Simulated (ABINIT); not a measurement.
# How the form of the self-energy moves the gap of AgBr (Fm-3m)

How much does the gap of AgBr (Fm-3m) depend on the approximation to the self-energy?

Method: LDA and many-body steps on it, plane waves, in ABINIT 10.8.3.

Report form: the programs' logs are mostly left out.

The database entry behind the starting cell differs from later determinations by our own check (about 0.6 % short of the room-temperature cell), so it need not match the best structure at ambient conditions.

### 1. Set-up

The structure is cubic, space group Fm-3m (No. 225). Conventional cell: a = 5.740 Å, b = 5.740 Å, c = 5.740 Å, α = 90.00°, β = 90.00°, γ = 90.00°. Nearest to Ag lie 6 Br at 2.87 Å. Nearest to Br lie 6 Ag at 2.87 Å. Farther neighbours and most contacts between anions are not listed.

As a file:

```cif
data_structure
_symmetry_space_group_name_H-M 'Fm-3m'
_symmetry_Int_Tables_number 225
_cell_length_a 5.7403
_cell_length_b 5.7403
_cell_length_c 5.7403
_cell_angle_alpha 90.000
_cell_angle_beta 90.000
_cell_angle_gamma 90.000
_cell_volume 189.15
loop_
_atom_site_label
_atom_site_type_symbol
_atom_site_symmetry_multiplicity
_atom_site_Wyckoff_symbol
_atom_site_fract_x
_atom_site_fract_y
_atom_site_fract_z
_atom_site_occupancy
Ag1 Ag 4 a 0.00000 0.00000 0.00000 1
Br1 Br 4 b 0.50000 0.00000 0.00000 1
```

The cell and positions come from the Crystallography Open Database and are kept as given unless a step says otherwise.

### 2. Empty states on the mesh, 4×4×4 mesh, 162 bands

This step: ABINIT 10.8.3; DFT, LDA, plane waves, norm-conserving pseudopotentials.

The sums over transitions need many empty states on a uniform mesh; this step solves for them.

File run.abi:

```
acell 3*1.0 Angstrom
rprim 
  -0.000000000000 2.870150000000 2.870150000000
  2.870150000000 0.000000000000 2.870150000000
  2.870150000000 2.870150000000 0.000000000000
ntypat 2
znucl 47 35
natom 2
typat 1 2
xred 
  0.000000000000 0.000000000000 0.000000000000
  0.500000000000 0.500000000000 0.500000000000
pp_dirpath "pseudos"
pseudos "Ag.upf, Br.upf"
ecut 39
ngkpt 4 4 4
nshiftk 1
shiftk 0 0 0
kptopt 1
chksymbreak 0
irdden 1
istwfk *1
nband 162
prtvol 0
optdriver 6
gwr_task "HDIAGO"
paral_kgb 0
occopt 1
indata_prefix "in"
outdata_prefix "out"
tmpdata_prefix "tmp"
```

Launch:

```console
OMP_NUM_THREADS=1 mpirun -n 4 abinit run.abi > log
```

The job ended after 78 s (4 MPI ranks of Intel Xeon Platinum 8488C (Sapphire Rapids), shared host; peak memory 3.2 GiB; 5.2 min of CPU time).

This step gave:

* gap: 0.3744 eV
* k of the valence top: 0.5, 0, 0
* k of the conduction bottom: 0, 0, 0
* least direct gap: 2.306 eV
* k points computed: 8
* lowest point of the top converged band, above the valence top: 110.2391 eV

On this mesh the gap is 0.374 eV.

The density comes from a self-consistent run that is not shown.

### 3. Screening, 4×4×4 mesh, 70 bands, screening to 141.5 eV

The RPA dielectric matrix is built and inverted for each q.

This step: RPA screening on LDA, plane waves, norm-conserving pseudopotentials.

Edit run.abi of step 2 so:

```diff
@@ -20,10 +20,11 @@
 chksymbreak 0
-irdden 1
 istwfk *1
-nband 162
-prtvol 0
-optdriver 6
-gwr_task "HDIAGO"
-paral_kgb 0
 occopt 1
+irdwfk 1
+optdriver 3
+nband 70
+ecuteps 5.2
+inclvkb 2
+awtr 1
+symchi 1
 indata_prefix "in"
```

Elapsed: 29 s, on 4 MPI ranks; peak memory 0.8 GiB.

This step gave:

| Item | Value |
| --- | --- |
| ε∞ with local fields, on this mesh, along the program's q direction | 7.750 |
| the same without local fields | 8.299 |
| plasma frequency | 27.53 eV |
| plane waves in the screening matrix | 169 |

Local fields lower ε∞ by 7 %. On a Γ-centred mesh this coarse the value itself is usually too large, while a short band sum pulls it down.

### 4. G0W0, Godby-Needs plasmon pole

The self-energy is evaluated for the states that the input lists, and the levels follow from it, in one-shot runs by the linearised quasiparticle equation.

This step: G0W0 on LDA, plane waves, norm-conserving pseudopotentials.

Edit run.abi of step 3 so:

```diff
@@ -23,8 +23,17 @@
 irdwfk 1
-optdriver 3
+optdriver 4
 nband 70
+gwcalctyp 0
+ecutsigx 39
+symsigma 1
+nkptgw 2
+kptgw 
+  0.5000000000 0.0000000000 0.0000000000
+  0.0000000000 0.0000000000 0.0000000000
+bdgw 
+  12 15
+  11 17
 ecuteps 5.2
-inclvkb 2
-awtr 1
-symchi 1
+irdscr 1
+ppmodel 1
 indata_prefix "in"
```

Elapsed: 8 s, on 4 MPI ranks; peak memory 0.78 GiB; 30 s of CPU time.

This step gave:

```yaml
g0w0_gap_on_the_points_computed: 1.648 eV
starting_gap_on_the_mesh: 0.3744 eV
k_of_the_valence_top: 0.5, 0, 0
k_of_the_conduction_bottom: 0, 0, 0
z_at_the_valence_top: 0.796
z_at_the_conduction_bottom: 0.824
least_direct_g0w0_gap_on_the_computed_points: 3.686 eV
```

The gap on the mesh goes from 0.37 eV to 1.65 eV, a correction of +1.27 eV.

### 5. G0W0, von der Linden-Horsch plasmon pole

Edit run.abi of step 4 so:

```diff
@@ -37,3 +37,3 @@
 irdscr 1
-ppmodel 1
+ppmodel 3
 indata_prefix "in"
```

The job ended after 4.2 s (4 MPI ranks; peak memory 0.77 GiB; 16 s of CPU time).

This step gave:

```
G0W0 gap on the points computed              : 1.456 eV
starting gap on the mesh                     : 0.3744 eV
k of the valence top                         : 0.5, 0, 0
k of the conduction bottom                   : 0, 0, 0
Z at the valence top                         : 0.858
Z at the conduction bottom                   : 0.878
least direct G0W0 gap on the computed points : 3.732 eV
```

Against G0W0 in ABINIT (4×4×4 mesh, 70 bands, screening to 141.5 eV, Godby-Needs plasmon pole), the gap moves by −0.192 eV.

### 6. G0W0, Hybertsen-Louie plasmon pole

Edit run.abi of step 5 so:

```diff
@@ -37,3 +37,3 @@
 irdscr 1
-ppmodel 3
+ppmodel 2
 indata_prefix "in"
```

Run time: 5.6 s. Hardware: 4 MPI ranks; peak memory 0.77 GiB; 21 s of CPU time.

This step gave:

* G0W0 gap on the points computed: 1.508 eV
* starting gap on the mesh: 0.3744 eV
* k of the valence top: 0.5, 0, 0
* k of the conduction bottom: 0, 0, 0
* least direct G0W0 gap on the computed points: 3.767 eV

Against G0W0 in ABINIT (4×4×4 mesh, 70 bands, screening to 141.5 eV, Godby-Needs plasmon pole), the gap moves by −0.140 eV.

### 7. One-shot COHSEX

This step: one-shot COHSEX on LDA, plane waves, norm-conserving pseudopotentials.

Edit run.abi of step 6 so:

```diff
@@ -25,3 +25,3 @@
 nband 70
-gwcalctyp 0
+gwcalctyp 7
 ecutsigx 39
@@ -37,3 +37,2 @@
 irdscr 1
-ppmodel 2
 indata_prefix "in"
```

It took 3.6 s on 4 MPI ranks; peak memory 0.8 GiB.

This step gave:

| Quantity | Value |
| --- | --- |
| quasiparticle gap on the points computed | 2.255 eV |
| starting gap on the mesh | 0.3744 eV |
| k of the valence top | 0.5, 0, 0 |
| k of the conduction bottom | 0, 0, 0 |
| least direct quasiparticle gap on the computed points | 4.419 eV |

Against G0W0 in ABINIT (4×4×4 mesh, 70 bands, screening to 141.5 eV, Godby-Needs plasmon pole), the gap moves by +0.607 eV.

### 8. One-shot Hartree-Fock

This step: one-shot Hartree-Fock on LDA, plane waves, norm-conserving pseudopotentials.

Edit run.abi of step 7 so:

```diff
@@ -24,4 +24,4 @@
 optdriver 4
-nband 70
-gwcalctyp 7
+nband 17
+gwcalctyp 5
 ecutsigx 39
@@ -35,4 +35,4 @@
   11 17
-ecuteps 5.2
-irdscr 1
+ixc_sigma 40
+fftgw 31
 indata_prefix "in"
```

The job ended after 5.1 s (4 MPI ranks; peak memory 0.21 GiB; 18 s of CPU time).

Numbers from this step:

- quasiparticle gap on the points computed: 9.163 eV
- starting gap on the mesh: 0.3744 eV
- k of the valence top: 0.5, 0, 0
- k of the conduction bottom: 0, 0, 0
- least direct quasiparticle gap on the computed points: 10.25 eV

Against G0W0 in ABINIT (4×4×4 mesh, 70 bands, screening to 141.5 eV, Godby-Needs plasmon pole), the gap moves by +7.515 eV.

### 9. The runs together

Times are wall times on 4 MPI ranks of Intel Xeon Platinum 8488C (Sapphire Rapids), shared host, good to a factor of about two. A run's time includes the screening step that it read.

| run | mesh | bands | screening cutoff (eV) | DFT gap (eV) | gap on the mesh (eV) | direct (eV) | ε∞ used | time |
| --- | --- | --- | --- | --- | --- | --- | --- | --- |
| G0W0, Godby-Needs plasmon pole | 4×4×4 | 70 | 141.5 | 0.374 | 1.648 | 3.686 | 7.75 | 37 s |
| G0W0, von der Linden-Horsch plasmon pole | 4×4×4 | 70 | 141.5 | 0.374 | 1.456 | 3.732 | 7.75 | 33 s |
| G0W0, Hybertsen-Louie plasmon pole | 4×4×4 | 70 | 141.5 | 0.374 | 1.508 | 3.767 | 7.75 | 34 s |
| one-shot COHSEX | 4×4×4 | 70 | 141.5 | 0.374 | 2.255 | 4.419 | 7.75 | 32 s |
| one-shot Hartree-Fock | 4×4×4 | - | - | 0.374 | 9.163 | 10.247 | - | 5.1 s |

### 10. Outcome

| Property | Result |
| --- | --- |
| G0W0, Godby-Needs plasmon pole | 1.648 eV |
| G0W0, von der Linden-Horsch plasmon pole | 1.456 eV |
| G0W0, Hybertsen-Louie plasmon pole | 1.508 eV |
| one-shot COHSEX | 2.255 eV |
| one-shot Hartree-Fock | 9.163 eV |
| known limits | not at the basis limit; d shell near the gap, gap tends to lie low; no spin-orbit coupling; coarse k mesh |

What this shows: G0W0, von der Linden-Horsch plasmon pole: −0.192 eV against G0W0, Godby-Needs plasmon pole. G0W0, Hybertsen-Louie plasmon pole: −0.140 eV against G0W0, Godby-Needs plasmon pole. One-shot COHSEX: +0.607 eV against G0W0, Godby-Needs plasmon pole. One-shot Hartree-Fock: +7.515 eV against G0W0, Godby-Needs plasmon pole. Bare exchange alone opens the gap to 9.16 eV; against G0W0, correlation takes back 7.52 eV. Static COHSEX lies above G0W0: it lacks the factor Z and overstates the Coulomb hole of the filled states. Bands and cutoff are finite, so the gap is not at the basis limit. The miss can reach some tenths of an eV and take either sign; the mesh is an error of its own. In the G0W0 runs levels were corrected at 2 k points alone, so a gap called «on the mesh» is the least over those, and an edge elsewhere would be missed. The 4×4×4 mesh is coarse for this cell, which bears on the long-range parts of exchange and screening. A d shell, filled or nearly so, lies near the gap. One-shot GW converges very slowly in bands there, not always from below, and on a semilocal start the gap tends to come out low; starts rich in exact exchange can overshoot instead. The many-body steps are scalar-relativistic: spin-orbit coupling is not in them.

[Paths, hosts, dates, memory and timing lines, banners, echoed tables and standing remarks are left out of the program output.]

[Logs are printed without paths, hosts, clocks, repeated set-up lines and the standing remarks that a program may print on its own settings, such as how far it seeks lower states.]

[Runs of the session that timed out or met a known fault of the program may be left out.]

[Hosts, paths, dates, database ids (printed as entryN), source tags and the programs' standing remarks are cut or masked in the printed files.]

[G0W0 gaps are taken among the corrected bands and points alone; a level outside them can change the order at an edge.]

[Where the unnamed code stands beside ABINIT at settings called matched, ABINIT's density can come from a denser mesh and the files from another edition; pairs whose starting gaps differed by over 0.03 eV were left out, so agreement reads better than it is.]
